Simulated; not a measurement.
# V_Ge (−2) in a 48-atom cell of ThGeO4 (I4_1/amd)

How does the lattice of ThGeO4 (I4_1/amd) respond to V_Ge at charge −2, and which states lie at the filling edge? The model is a cell of 48 host atoms with 1 Ge taken out.

Method: plane-wave PAW DFT, PBEsol; relaxation and single points of a defect supercell at fixed charge in a uniform background.

**1. The structure**

The cell holds 47 atoms: 8 Th, 7 Ge and 32 O. Its edges and angles: a = 9.748 Å, b = 9.748 Å, c = 10.235 Å, α = 58.3°, β = 58.3°, γ = 63.3°. It derives from ThGeO4 (space group I4_1/amd). Nearest the centre at fractional (0.500, 0.500, 0.500): O29 at 1.76 Å, O33 at 1.76 Å, O46 at 1.76 Å, O18 at 1.76 Å, Th2 at 3.27 Å, Th4 at 3.27 Å, O20 at 3.62 Å, O25 at 3.62 Å. The cell carries charge −2.

The host's dielectric constants go in as inputs: (3.93, 3.93, 4.27) for the electrons alone, (14.55, 14.55, 13.71) with the ions, from a response run on this crystal (DFPT, PBEsol) at that run's own cell.

The cell's shortest repeat is 9.7 Å.

**2. Relaxing the atoms, PBEsol**

Each atom starts 0.05 Å or so off its site in a random direction: a symmetric start keeps its symmetry, and would miss off-centre moves and Jahn–Teller distortions. Forces are taken at the zone centre alone. The cell holds 2 electrons more than the neutral one, with a uniform background that keeps it neutral on the whole.

A first try with fixed occupations did not converge (60 cycles in all, 17 s). This run has a Fermi–Dirac width of 0.01 eV.

Input file qm2.relax_smeared/input.yaml:

```yaml
crystal:
  lattice:
    - [0.0, 7.23753662, 6.53044721]
    - [7.23753662, 0.0, 6.53044721]
    - [7.23753662, 7.23753662, 0.0]
  atoms:
    - { symbol: Th, position: [0.0, 0.0, 0.5] }
    - { symbol: Th, position: [0.25, 0.25, 0.75] }
    - { symbol: Th, position: [0.5, 0.5, 0.0] }
    - { symbol: Th, position: [0.75, 0.75, 0.25] }
    - { symbol: Th, position: [0.125, 0.625, 0.375] }
    - { symbol: Th, position: [0.375, 0.875, 0.625] }
    - { symbol: Th, position: [0.625, 0.125, 0.875] }
    - { symbol: Th, position: [0.875, 0.375, 0.125] }
    - { symbol: Ge, position: [0.125, 0.625, 0.875] }
    - { symbol: Ge, position: [0.375, 0.875, 0.125] }
    - { symbol: Ge, position: [0.625, 0.125, 0.375] }
    - { symbol: Ge, position: [0.875, 0.375, 0.625] }
    - { symbol: Ge, position: [0.0, 0.0, 0.0] }
    - { symbol: Ge, position: [0.25, 0.25, 0.25] }
    - { symbol: Ge, position: [0.75, 0.75, 0.75] }
    - { symbol: O, position: [0.00179468, 0.81917169, 0.18082831] }
    - { symbol: O, position: [0.25179468, 0.06917169, 0.43082831] }
    - { symbol: O, position: [0.50179468, 0.31917169, 0.68082831] }
    - { symbol: O, position: [0.75179468, 0.56917169, 0.93082831] }
    - { symbol: O, position: [0.12679468, 0.44417169, 0.87320532] }
    - { symbol: O, position: [0.37679468, 0.69417169, 0.12320532] }
    - { symbol: O, position: [0.62679468, 0.94417169, 0.37320532] }
    - { symbol: O, position: [0.87679468, 0.19417169, 0.62320532] }
    - { symbol: O, position: [0.19417169, 0.87679468, 0.30582831] }
    - { symbol: O, position: [0.44417169, 0.12679468, 0.55582831] }
    - { symbol: O, position: [0.69417169, 0.37679468, 0.80582831] }
    - { symbol: O, position: [0.94417169, 0.62679468, 0.05582831] }
    - { symbol: O, position: [0.06917169, 0.25179468, 0.24820532] }
    - { symbol: O, position: [0.31917169, 0.50179468, 0.49820532] }
    - { symbol: O, position: [0.56917169, 0.75179468, 0.74820532] }
    - { symbol: O, position: [0.81917169, 0.00179468, 0.99820532] }
    - { symbol: O, position: [0.24820532, 0.43082831, 0.25179468] }
    - { symbol: O, position: [0.49820532, 0.68082831, 0.50179468] }
    - { symbol: O, position: [0.74820532, 0.93082831, 0.75179468] }
    - { symbol: O, position: [0.99820532, 0.18082831, 0.00179468] }
    - { symbol: O, position: [0.12320532, 0.80582831, 0.69417169] }
    - { symbol: O, position: [0.37320532, 0.05582831, 0.94417169] }
    - { symbol: O, position: [0.62320532, 0.30582831, 0.19417169] }
    - { symbol: O, position: [0.87320532, 0.55582831, 0.44417169] }
    - { symbol: O, position: [0.05582831, 0.37320532, 0.62679468] }
    - { symbol: O, position: [0.30582831, 0.62320532, 0.87679468] }
    - { symbol: O, position: [0.55582831, 0.87320532, 0.12679468] }
    - { symbol: O, position: [0.80582831, 0.12320532, 0.37679468] }
    - { symbol: O, position: [0.18082831, 0.99820532, 0.81917169] }
    - { symbol: O, position: [0.43082831, 0.24820532, 0.06917169] }
    - { symbol: O, position: [0.68082831, 0.49820532, 0.31917169] }
    - { symbol: O, position: [0.93082831, 0.74820532, 0.56917169] }
  host:
    repeats: [1, 1, 1]
    atoms:
      - { symbol: Th, position: [0.0, 0.0, 0.5] }
      - { symbol: Th, position: [0.25, 0.25, 0.75] }
      # ... 46 more atoms of the perfect host
total_charge: -2
basis:
  ecutwfc: 420
  xc_grid: 2
hamiltonian:
  xc: pbesol
kpoints:
  mp_grid: { grid: [1, 1, 1] }
scf:
  occupations: { method: fermi_dirac, width: 0.01 }
  max_iter: 60
output:
  forces: true
  charged_corrections:
    epsilon: [3.93, 3.93, 4.27]
    static_epsilon: [14.55, 14.55, 13.71]
    defect_position: [0.5, 0.5, 0.5]
relax:
  f_tol: 0.02
  max_steps: 80
  random_displacement: { amplitude: 0.05, seed: 1966 }
checkpoint:
  write: "../qm2.relax_smeared.run"
  compress: false
  write_wavefunctions: true
  write_every: 100000
```

Run with:

```console
> dft run input.yaml --threads 4 --pin off --max-ram 7536MiB --backend cpu --events-out ev --progress --plain --runs-dir out
```

Numbers of over 12 decimals in the logs are rounded to 6 here.

What it wrote:

```text
[... repeated set-up lines and file paths are left out, and long positions are rounded to six places ...]
Engine: dft, aarch64-unknown-linux-gnu
Pseudopotentials: kind: paw
Pseudopotential: Th, paw, valence charge 12, recommended cutoff 420 eV (normal), Th.paw
Pseudopotential: Ge, paw, valence charge 14, recommended cutoff 420 eV (normal), Ge.paw
Pseudopotential: O, paw, valence charge 6, recommended cutoff 420 eV (normal), O.paw
Functional definition: PBEsol
  exchange = pbesol_x
  correlation = pbesol_c
Crystal: 47 atoms, lattice volume = 684.155 Å³
Basis set: ecut = 420 eV, 13357 PW (Γ), exchange–correlation on 144×144×144 points (8 copies of the dense FFT grid, shifted against one another)
Bands: 241, of which v1, the nominal top of the filled ones, is band 194 counted from 1 (193 counted from 0)
Symmetry: 1 space group operations
k-points: 1
Non-local potential: Th, projectors of the file, l = 0: 3, l = 1: 2, l = 2: 2, l = 3: 3
Non-local potential: Ge, projectors of the file, l = 0: 2, l = 1: 2, l = 2: 3, l = 3: 1
Non-local potential: O, projectors of the file, l = 0: 2, l = 1: 2, l = 2: 1
PAW form: soft (Blöchl's): semilocal exchange-correlation on the pseudo side does not see the compensation charge
PAW frozen core: Th, regenerated for the run's functional, and the local potential with it (the file was generated under x = pbe(κ = 0.804, μ = 0.219515), c = pbe(β = 0.066725))
PAW frozen core: Ge, regenerated for the run's functional, and the local potential with it (the file was generated under x = pbe(κ = 0.804, μ = 0.219515), c = pbe(β = 0.066725))
PAW frozen core: O, regenerated for the run's functional, and the local potential with it (the file was generated under x = pbe(κ = 0.804, μ = 0.219515), c = pbe(β = 0.066725))
PAW one-centre angular grid: Th, 590 points (default); XC on 64 Gauss nodes
PAW one-centre angular grid: Ge, 590 points (default); XC on 64 Gauss nodes
PAW one-centre angular grid: O, 110 points (default); XC on 64 Gauss nodes
Initial density: superposition of atomic densities (neutral atoms scaled as one to the charged cell's electrons: chi_scale 0, normalization atom), corrected by the library's trained network
Initial wavefunctions: pseudopotential atomic-orbital guess
Functional: x = pbesol(κ = 0.804, μ = 0.123457), c = pbesol(β = 0.046)
SCF iter   1: F=—  HF=-152196.248736 eV  |F-HF|=—  |Δ(HF+E_count)|=         —  Δρ=2.71e-2  dr2=5.35e0  ethr=1.77e-3  ⟨swp⟩=7.0  Hψ=960  notcnv=0
preconditioner: auto → LDOS  [metal: Δε(μ)=0.014 eV  Ē_g=15.363 eV  σ=0.010 eV  W_gap=0.33  n_scr=164 (ndim 8)  ℏωp=27.4 eV  f_vac=0.080  D(μ)=89.24/eV (n_scr^D=1338)  β→1.0]
SCF iter   2: F=—  HF=-152195.765810 eV  |F-HF|=—  |Δ(HF+E_count)|=   4.83e-1  Δρ=2.45e-2  dr2=3.33e0  ethr=1.38e-3  ⟨swp⟩=3.0  Hψ=475  notcnv=0  defer=41
SCF iter   3: F=—  HF=-152195.130144 eV  |F-HF|=—  |Δ(HF+E_count)|=   6.36e-1  Δρ=1.08e-2  dr2=1.12e0  ethr=8.59e-4  ⟨swp⟩=3.0  Hψ=676  notcnv=0  defer=40
SCF iter   4: F=—  HF=-152195.052585 eV  |F-HF|=—  |Δ(HF+E_count)|=   7.76e-2  Δρ=1.14e-2  dr2=1.03e0  ethr=2.89e-4  ⟨swp⟩=3.0  Hψ=208  notcnv=0  defer=40
SCF iter   5: F=—  HF=-152195.009359 eV  |F-HF|=—  |Δ(HF+E_count)|=   4.32e-2  Δρ=9.40e-3  dr2=6.24e-1  ethr=2.65e-4  ⟨swp⟩=2.0  Hψ=283  notcnv=0  defer=40
SCF iter   6: F=—  HF=-152194.980591 eV  |F-HF|=—  |Δ(HF+E_count)|=   2.88e-2  Δρ=1.15e-2  dr2=8.24e-1  ethr=1.61e-4  ⟨swp⟩=2.0  Hψ=207  notcnv=0  defer=40
SCF iter   7: F=—  HF=-152194.966802 eV  |F-HF|=—  |Δ(HF+E_count)|=   1.38e-2  Δρ=7.95e-3  dr2=4.19e-1  ethr=1.61e-4  ⟨swp⟩=2.0  Hψ=202  notcnv=0  defer=40
SCF iter   8: F=—  HF=-152194.942360 eV  |F-HF|=—  |Δ(HF+E_count)|=   2.44e-2  Δρ=4.65e-3  dr2=1.70e-1  ethr=1.08e-4  ⟨swp⟩=2.0  Hψ=207  notcnv=0  defer=40
SCF iter   9: F=—  HF=-152194.936867 eV  |F-HF|=—  |Δ(HF+E_count)|=   5.49e-3  Δρ=4.76e-3  dr2=1.40e-1  ethr=4.38e-5  ⟨swp⟩=1.0  Hψ=278  notcnv=0  defer=40
SCF iter  10: F=—  HF=-152194.932847 eV  |F-HF|=—  |Δ(HF+E_count)|=   4.02e-3  Δρ=2.64e-3  dr2=5.81e-2  ethr=3.61e-5  ⟨swp⟩=2.0  Hψ=207  notcnv=0  defer=40
SCF iter  11: F=—  HF=-152194.931402 eV  |F-HF|=—  |Δ(HF+E_count)|=   1.44e-3  Δρ=2.96e-3  dr2=6.33e-2  ethr=1.50e-5  ⟨swp⟩=2.0  Hψ=207  notcnv=0  defer=40
SCF iter  12: F=—  HF=-152194.930105 eV  |F-HF|=—  |Δ(HF+E_count)|=   1.30e-3  Δρ=1.79e-3  dr2=2.81e-2  ethr=1.50e-5  ⟨swp⟩=2.0  Hψ=202  notcnv=0  defer=40
SCF iter  13: F=—  HF=-152194.929720 eV  |F-HF|=—  |Δ(HF+E_count)|=   3.85e-4  Δρ=1.60e-3  dr2=2.04e-2  ethr=7.24e-6  ⟨swp⟩=2.0  Hψ=202  notcnv=0  defer=40
SCF iter  14: F=—  HF=-152194.929328 eV  |F-HF|=—  |Δ(HF+E_count)|=   3.93e-4  Δρ=1.54e-3  dr2=1.66e-2  ethr=5.25e-6  ⟨swp⟩=2.0  Hψ=204  notcnv=0  defer=40
SCF iter  15: F=—  HF=-152194.928734 eV  |F-HF|=—  |Δ(HF+E_count)|=   5.94e-4  Δρ=1.01e-3  dr2=7.76e-3  ethr=4.29e-6  ⟨swp⟩=2.0  Hψ=202  notcnv=0  defer=40
SCF iter  16: F=—  HF=-152194.929567 eV  |F-HF|=—  |Δ(HF+E_count)|=   8.34e-4  Δρ=8.76e-4  dr2=6.04e-3  ethr=2.00e-6  ⟨swp⟩=1.0  Hψ=241  notcnv=0  defer=40
SCF iter  17: F=—  HF=-152194.929417 eV  |F-HF|=—  |Δ(HF+E_count)|=   1.50e-4  Δρ=6.98e-4  dr2=3.83e-3  ethr=1.56e-6  ⟨swp⟩=1.0  Hψ=201  notcnv=0  defer=40
SCF iter  18: F=—  HF=-152194.929308 eV  |F-HF|=—  |Δ(HF+E_count)|=   1.09e-4  Δρ=4.83e-4  dr2=1.63e-3  ethr=9.86e-7  ⟨swp⟩=1.0  Hψ=201  notcnv=0  defer=40
SCF iter  19: F=—  HF=-152194.929271 eV  |F-HF|=—  |Δ(HF+E_count)|=   3.78e-5  Δρ=4.99e-4  dr2=1.45e-3  ethr=4.20e-7  ⟨swp⟩=2.0  Hψ=212  notcnv=0  defer=40
SCF iter  20: F=—  HF=-152194.929247 eV  |F-HF|=—  |Δ(HF+E_count)|=   2.38e-5  Δρ=3.04e-4  dr2=7.19e-4  ethr=3.74e-7  ⟨swp⟩=1.0  Hψ=201  notcnv=0  defer=40
SCF iter  21: F=—  HF=-152194.929226 eV  |F-HF|=—  |Δ(HF+E_count)|=   2.09e-5  Δρ=2.34e-4  dr2=3.94e-4  ethr=1.85e-7  ⟨swp⟩=1.0  Hψ=201  notcnv=0  defer=40
SCF iter  22: F=—  HF=-152194.929224 eV  |F-HF|=—  |Δ(HF+E_count)|=   1.54e-6  Δρ=1.82e-4  dr2=2.29e-4  ethr=1.02e-7  ⟨swp⟩=1.0  Hψ=201  notcnv=0  defer=40
SCF iter  23: F=—  HF=-152194.929224 eV  |F-HF|=—  |Δ(HF+E_count)|=   4.23e-8  Δρ=1.76e-4  dr2=2.40e-4  ethr=5.90e-8  ⟨swp⟩=1.0  Hψ=201  notcnv=0  defer=40
SCF iter  24: F=—  HF=-152194.929224 eV  |F-HF|=—  |Δ(HF+E_count)|=   4.96e-7  Δρ=1.37e-4  dr2=1.62e-4  ethr=5.90e-8  ⟨swp⟩=1.0  Hψ=201  notcnv=0  defer=40
SCF iter  25: F=—  HF=-152194.929215 eV  |F-HF|=—  |Δ(HF+E_count)|=   9.30e-6  Δρ=1.92e-4  dr2=2.55e-4  ethr=4.17e-8  ⟨swp⟩=2.0  Hψ=213  notcnv=0  defer=40
SCF iter  26: F=—  HF=-152194.929214 eV  |F-HF|=—  |Δ(HF+E_count)|=   6.54e-7  Δρ=1.11e-4  dr2=9.67e-5  ethr=4.17e-8  ⟨swp⟩=1.0  Hψ=201  notcnv=0  defer=40
[...]
SCF iter  32: F=-152194.929198 eV  HF=-152194.929203 eV  |F-HF|=4.86e-6  |Δ(HF+E_count)|=   1.18e-7  Δρ=2.49e-5  dr2=5.62e-6  ethr=2.58e-9  ⟨swp⟩=2.0  Hψ=540  notcnv=0
SCF 1 converged in 32 iterations: F = -152194.929198 eV  dr2 = 5.62e-6
  greatest PAW one-centre occupation: 0.999 electrons in one spin orbital (limit 2), on the Ge atom at site 13 (counted from 0), in its partial waves of l = 2
relax step   1: F+E_penalty+E_count = -152194.92919799 eV  Δ(F+E_penalty+E_count) = +0.000e0 eV  max|allowed force component| = 3.967e0 eV/Å  Δτ_max = 0.0000 Å  (32 SCF iters, dr2 threshold 1.00e-5 eV, accepted)
[... the SCF cycles and remarks between the steps are left out from here to the last step ...]
relax step   2: F+E_penalty+E_count = -152197.16207724 eV  Δ(F+E_penalty+E_count) = -2.233e0 eV  max|allowed force component| = 1.103e0 eV/Å  Δτ_max = 0.1940 Å  (16 SCF iters, dr2 threshold 1.00e-4 eV, accepted)
relax step   3: F+E_penalty+E_count = -152197.44607033 eV  Δ(F+E_penalty+E_count) = -2.840e-1 eV  max|allowed force component| = 3.752e-1 eV/Å  Δτ_max = 0.1509 Å  (19 SCF iters, dr2 threshold 7.61e-5 eV, accepted)
relax step   4: F+E_penalty+E_count = -152197.45719861 eV  Δ(F+E_penalty+E_count) = -1.113e-2 eV  max|allowed force component| = 4.431e-1 eV/Å  Δτ_max = 0.0933 Å  (22 SCF iters, dr2 threshold 1.09e-5 eV, accepted)
relax step   5: F+E_penalty+E_count = -152197.49576396 eV  Δ(F+E_penalty+E_count) = -3.857e-2 eV  max|allowed force component| = 1.868e-2 eV/Å  Δτ_max = 0.0304 Å  (16 SCF iters, dr2 threshold 2.27e-5 eV, accepted)
iter 1 solved again at ethr=3.93e-9 eV; its pass at ethr=3.10e-3 eV (dr2=1.52e-5 eV) is discarded
SCF iter   1: F=—  HF=-152197.495780 eV  |F-HF|=—  |Δ(HF+E_count)|=         —  Δρ=4.45e-5  dr2=1.53e-5  ethr=3.93e-9  ⟨swp⟩=1.0  Hψ=672  notcnv=0  defer=40
SCF iter   2: F=—  HF=-152197.495776 eV  |F-HF|=—  |Δ(HF+E_count)|=   3.82e-6  Δρ=3.71e-5  dr2=1.15e-5  ethr=3.93e-9  ⟨swp⟩=1.0  Hψ=201  notcnv=0  defer=40
SCF iter   3: F=—  HF=-152197.495777 eV  |F-HF|=—  |Δ(HF+E_count)|=   4.95e-7  Δρ=3.21e-5  dr2=8.25e-6  ethr=2.96e-9  ⟨swp⟩=2.0  Hψ=335  notcnv=0  defer=40
SCF iter   4: F=—  HF=-152197.495775 eV  |F-HF|=—  |Δ(HF+E_count)|=   1.25e-6  Δρ=2.29e-5  dr2=4.45e-6  ethr=2.13e-9  ⟨swp⟩=2.0  Hψ=358  notcnv=0  defer=40
SCF iter   5: F=—  HF=-152197.495775 eV  |F-HF|=—  |Δ(HF+E_count)|=   2.84e-7  Δρ=2.21e-5  dr2=3.99e-6  ethr=1.15e-9  ⟨swp⟩=1.0  Hψ=201  notcnv=0  defer=40
SCF iter   6: F=—  HF=-152197.495775 eV  |F-HF|=—  |Δ(HF+E_count)|=   8.82e-8  Δρ=1.51e-5  dr2=1.84e-6  ethr=1.03e-9  ⟨swp⟩=1.0  Hψ=201  notcnv=0  defer=40
SCF iter   7: F=—  HF=-152197.495775 eV  |F-HF|=—  |Δ(HF+E_count)|=   2.69e-8  Δρ=8.07e-6  dr2=5.25e-7  ethr=4.74e-10  ⟨swp⟩=2.0  Hψ=372  notcnv=0  defer=40
SCF iter   8: F=—  HF=-152197.495775 eV  |F-HF|=—  |Δ(HF+E_count)|=   1.78e-8  Δρ=6.97e-6  dr2=4.15e-7  ethr=1.35e-10  ⟨swp⟩=2.0  Hψ=298  notcnv=0  defer=40
SCF iter   9: F=—  HF=-152197.495775 eV  |F-HF|=—  |Δ(HF+E_count)|=   8.93e-9  Δρ=6.78e-6  dr2=4.34e-7  ethr=1.07e-10  ⟨swp⟩=1.0  Hψ=201  notcnv=0  defer=40
SCF iter  10: F=—  HF=-152197.495775 eV  |F-HF|=—  |Δ(HF+E_count)|=   4.28e-9  Δρ=5.45e-6  dr2=2.70e-7  ethr=1.07e-10  ⟨swp⟩=1.0  Hψ=201  notcnv=0  defer=40
SCF iter  11: F=-152197.495775 eV  HF=-152197.495775 eV  |F-HF|=8.37e-8  |Δ(HF+E_count)|=   1.34e-8  Δρ=3.36e-6  dr2=9.71e-8  ethr=2.58e-11  ⟨swp⟩=3.0  Hψ=634  notcnv=0
SCF 6 converged in 11 iterations: F = -152197.495775 eV  dr2 = 9.71e-8
relax step   6: F+E_penalty+E_count = -152197.49577480 eV  Δ(F+E_penalty+E_count) = -1.084e-5 eV  max|allowed force component| = 1.737e-2 eV/Å  Δτ_max = 0.0000 Å  (11 SCF iters, accepted)
NSCF: frozen V_eff on 1 k-points
the band table was solved once a step of the walk had ended and its energy, with any forces and stress, was formed, with the checks that follow a solve (1108 applications of the Hamiltonian). They found nothing against the state; [...]
SCF converged after 11 iterations
Free energy (F): -152197.495775 eV
Harris-Foulkes:  -152197.495775 eV  (|F-HF|=8.37e-8)
Internal energy: -152197.468052 eV  (E = F + TS)
E sigma→0 (E₀):  -152197.481913 eV
Entropy (-TS):   -0.027723 eV (-0.590 meV/atom)
Fermi energy:    7.652380 eV
--- Per-component energies (eV) ---
  E_band       = -1569.391055
  E_kinetic    = 8238.038678
  E_local      = -35171.295493  (includes V_loc(G=0)·N_el)
  E_nonlocal   = 5819.137892
  E_hartree    = 14113.127431
  E_xc         = -5968.601807
  E_vxc        = -4898.380350  (∫ρ·V_xc dr)
  E_paw        = -113761.107545  (= ΣΔE_a)
  E_vpaw       = -3783.225694  (= ΣTr[D̂ρ^β])
  E_aug_tail   = 0.078935  (compensation charges beyond the density's cutoff)
  E_ewald      = -25475.499539
  E_core_change = 8.653395  (= ΣΔE_core)
  E_smearing   = -0.027723  (= −TS)
  E_closure    = -0.000000  (closes the sum)
  E_deformation_potential = -33.556870  (in the stress; not in F)
  Σ components = -152197.495775   (vs F -152197.495775, Δ=0.00e0)
--- Forces (eV/Å), atoms counted from 1 ---
  atom   1  Th    -0.00117870     0.00836686    -0.00019246
  atom   2  Th     0.01103267    -0.00519569     0.01596293
  [... 1 atom left out ...]
  atom   4  Th    -0.00671522     0.00375718    -0.00139565
  [... 13 atoms left out ...]
  atom  18  O     -0.00168180     0.00076812    -0.00088268
  [... 1 atom left out ...]
  atom  20  O     -0.00793723     0.00108502    -0.00647115
  [... 4 atoms left out ...]
  atom  25  O     -0.00555920    -0.00218673    -0.00312838
  [... 3 atoms left out ...]
  atom  29  O     -0.00087575     0.00224060    -0.00679827
  [... 3 atoms left out ...]
  atom  33  O      0.00563371     0.00222719     0.00198810
  [... 5 atoms left out ...]
  atom  39  O      0.00087941    -0.00913327     0.00904277
  [... 2 atoms left out ...]
  atom  42  O      0.00240138    -0.00620883     0.00411388
  [... 3 atoms left out ...]
  atom  46  O     -0.00117432     0.00578260    -0.00353774
  [... 1 atom left out ...]
  max |Σ_I F_I| component: 1.30e-4 eV/Å
--- Charged-cell corrections in eV (Makov–Payne, q = -2.000 e, ε = [14.550, 14.550, 13.710]) ---
  F (periodic)     = -152197.495775  (uncorrected; the corrections below are reported, never added to it)
  E_corr1          = +0.661750  (monopole, q²α_M/2ε̄L, of the cell on which ε is isotropic)
  F Makov-Payne    = -152196.834025  (F + E_corr1; no measured alignment; for a localised charge, not one spread in a band: unchecked)
  no potential alignment in this run, which stands beside a crystal: run the host's input off dft write-host-input, and read the two finished runs by dft place-levels (neither reads a slab, a wire or a sheet, whose cell leaves a vacuum)
--- Band table (eV) ---
  k-point 0: bands = ["-29.3062", "-29.3044", "-28.9301", "-28.9229", [... 233 left out ...] "13.5092", "13.5144", "13.5478", "13.5541"]
--- Relaxed structure (6 steps of the walk, 6 accepted, 0 SCFs on fresh bases) ---
  F+E_penalty+E_count = -152197.49577480 eV   max|allowed force component| = 1.737e-2 eV/Å
  atoms:
    - { symbol: Th, position: [0.000820, -4.6043510436579674e-5, 0.499497] }
    - { symbol: Th, position: [0.260517, 0.259300, 0.739911] }
    [... 1 atom left out ...]
    - { symbol: Th, position: [0.741273, 0.740256, 0.259057] }
    [... 13 atoms left out ...]
    - { symbol: O, position: [0.495382, 0.297051, 0.702627] }
    [... 1 atom left out ...]
    - { symbol: O, position: [0.126766, 0.446390, 0.873495] }
    [... 4 atoms left out ...]
    - { symbol: O, position: [0.447484, 0.125712, 0.553182] }
    [... 3 atoms left out ...]
    - { symbol: O, position: [0.297852, 0.494584, 0.504720] }
    [... 3 atoms left out ...]
    - { symbol: O, position: [0.506247, 0.702744, 0.494042] }
    [... 5 atoms left out ...]
    - { symbol: O, position: [0.874909, 0.553394, 0.446042] }
    [... 2 atoms left out ...]
    - { symbol: O, position: [0.554521, 0.873918, 0.125438] }
    [... 3 atoms left out ...]
    - { symbol: O, position: [0.703862, 0.505368, 0.296112] }
    [... 1 atom left out ...]
```

Wall time 54 s (4 threads of Arm Neoverse V1, shared host); peak memory 0.97 GiB; 3.4 min of CPU time.

The steps of the relaxation:

```csv
step,energy less that of the first step (eV),largest force component (eV/Å)
1,0.0000,3.9666
2,-2.2329,1.1032
3,-2.5169,0.3752
4,-2.5280,0.4431
5,-2.5666,0.0187
6,-2.5666,0.0174
```

The atoms that moved most (Å, from the sites as typed, ahead of the random displacement, the mean shift of all atoms taken out):

```csv
atom,dx,dy,dz,length
O46,-0.111,-0.003,0.192,0.222
O29,-0.001,-0.110,-0.191,0.221
O18,0.002,0.109,-0.191,0.220
O33,0.107,-0.001,0.191,0.219
Th4,-0.001,0.000,-0.126,0.126
Th2,-0.001,0.000,0.124,0.124
Th6,-0.094,0.000,0.042,0.103
Th7,0.001,-0.092,-0.042,0.101
```

The largest force component ends at 0.0174 eV/Å, within the tolerance of 0.02 eV/Å. The energy fell by 2.57 eV, counted from the randomly displaced start.

The atoms nearest to the centre after the run:

```csv
atom,distance (Å)
O29,1.970
O18,1.973
O33,1.973
O46,1.983
Th2,3.136
Th4,3.145
O20,3.624
O25,3.629
O42,3.632
O39,3.636
```

(Part 1 of 2 ends here.)

[Logs are printed without paths, hosts, clocks, repeated set-up lines and the standing remarks that a program may print on its own settings, such as how far it seeks lower states.]

[Hosts, paths, dates, database ids (printed as entryN), source tags and the programs' standing remarks are cut or masked in the printed files.]

[A defect's name tells the site on which it was built; relaxed atoms can leave that site.]

[For some hosts the program warned that the k-mesh of the response run may be too coarse for force constants and the static dielectric constant; such warnings are not shown here.]
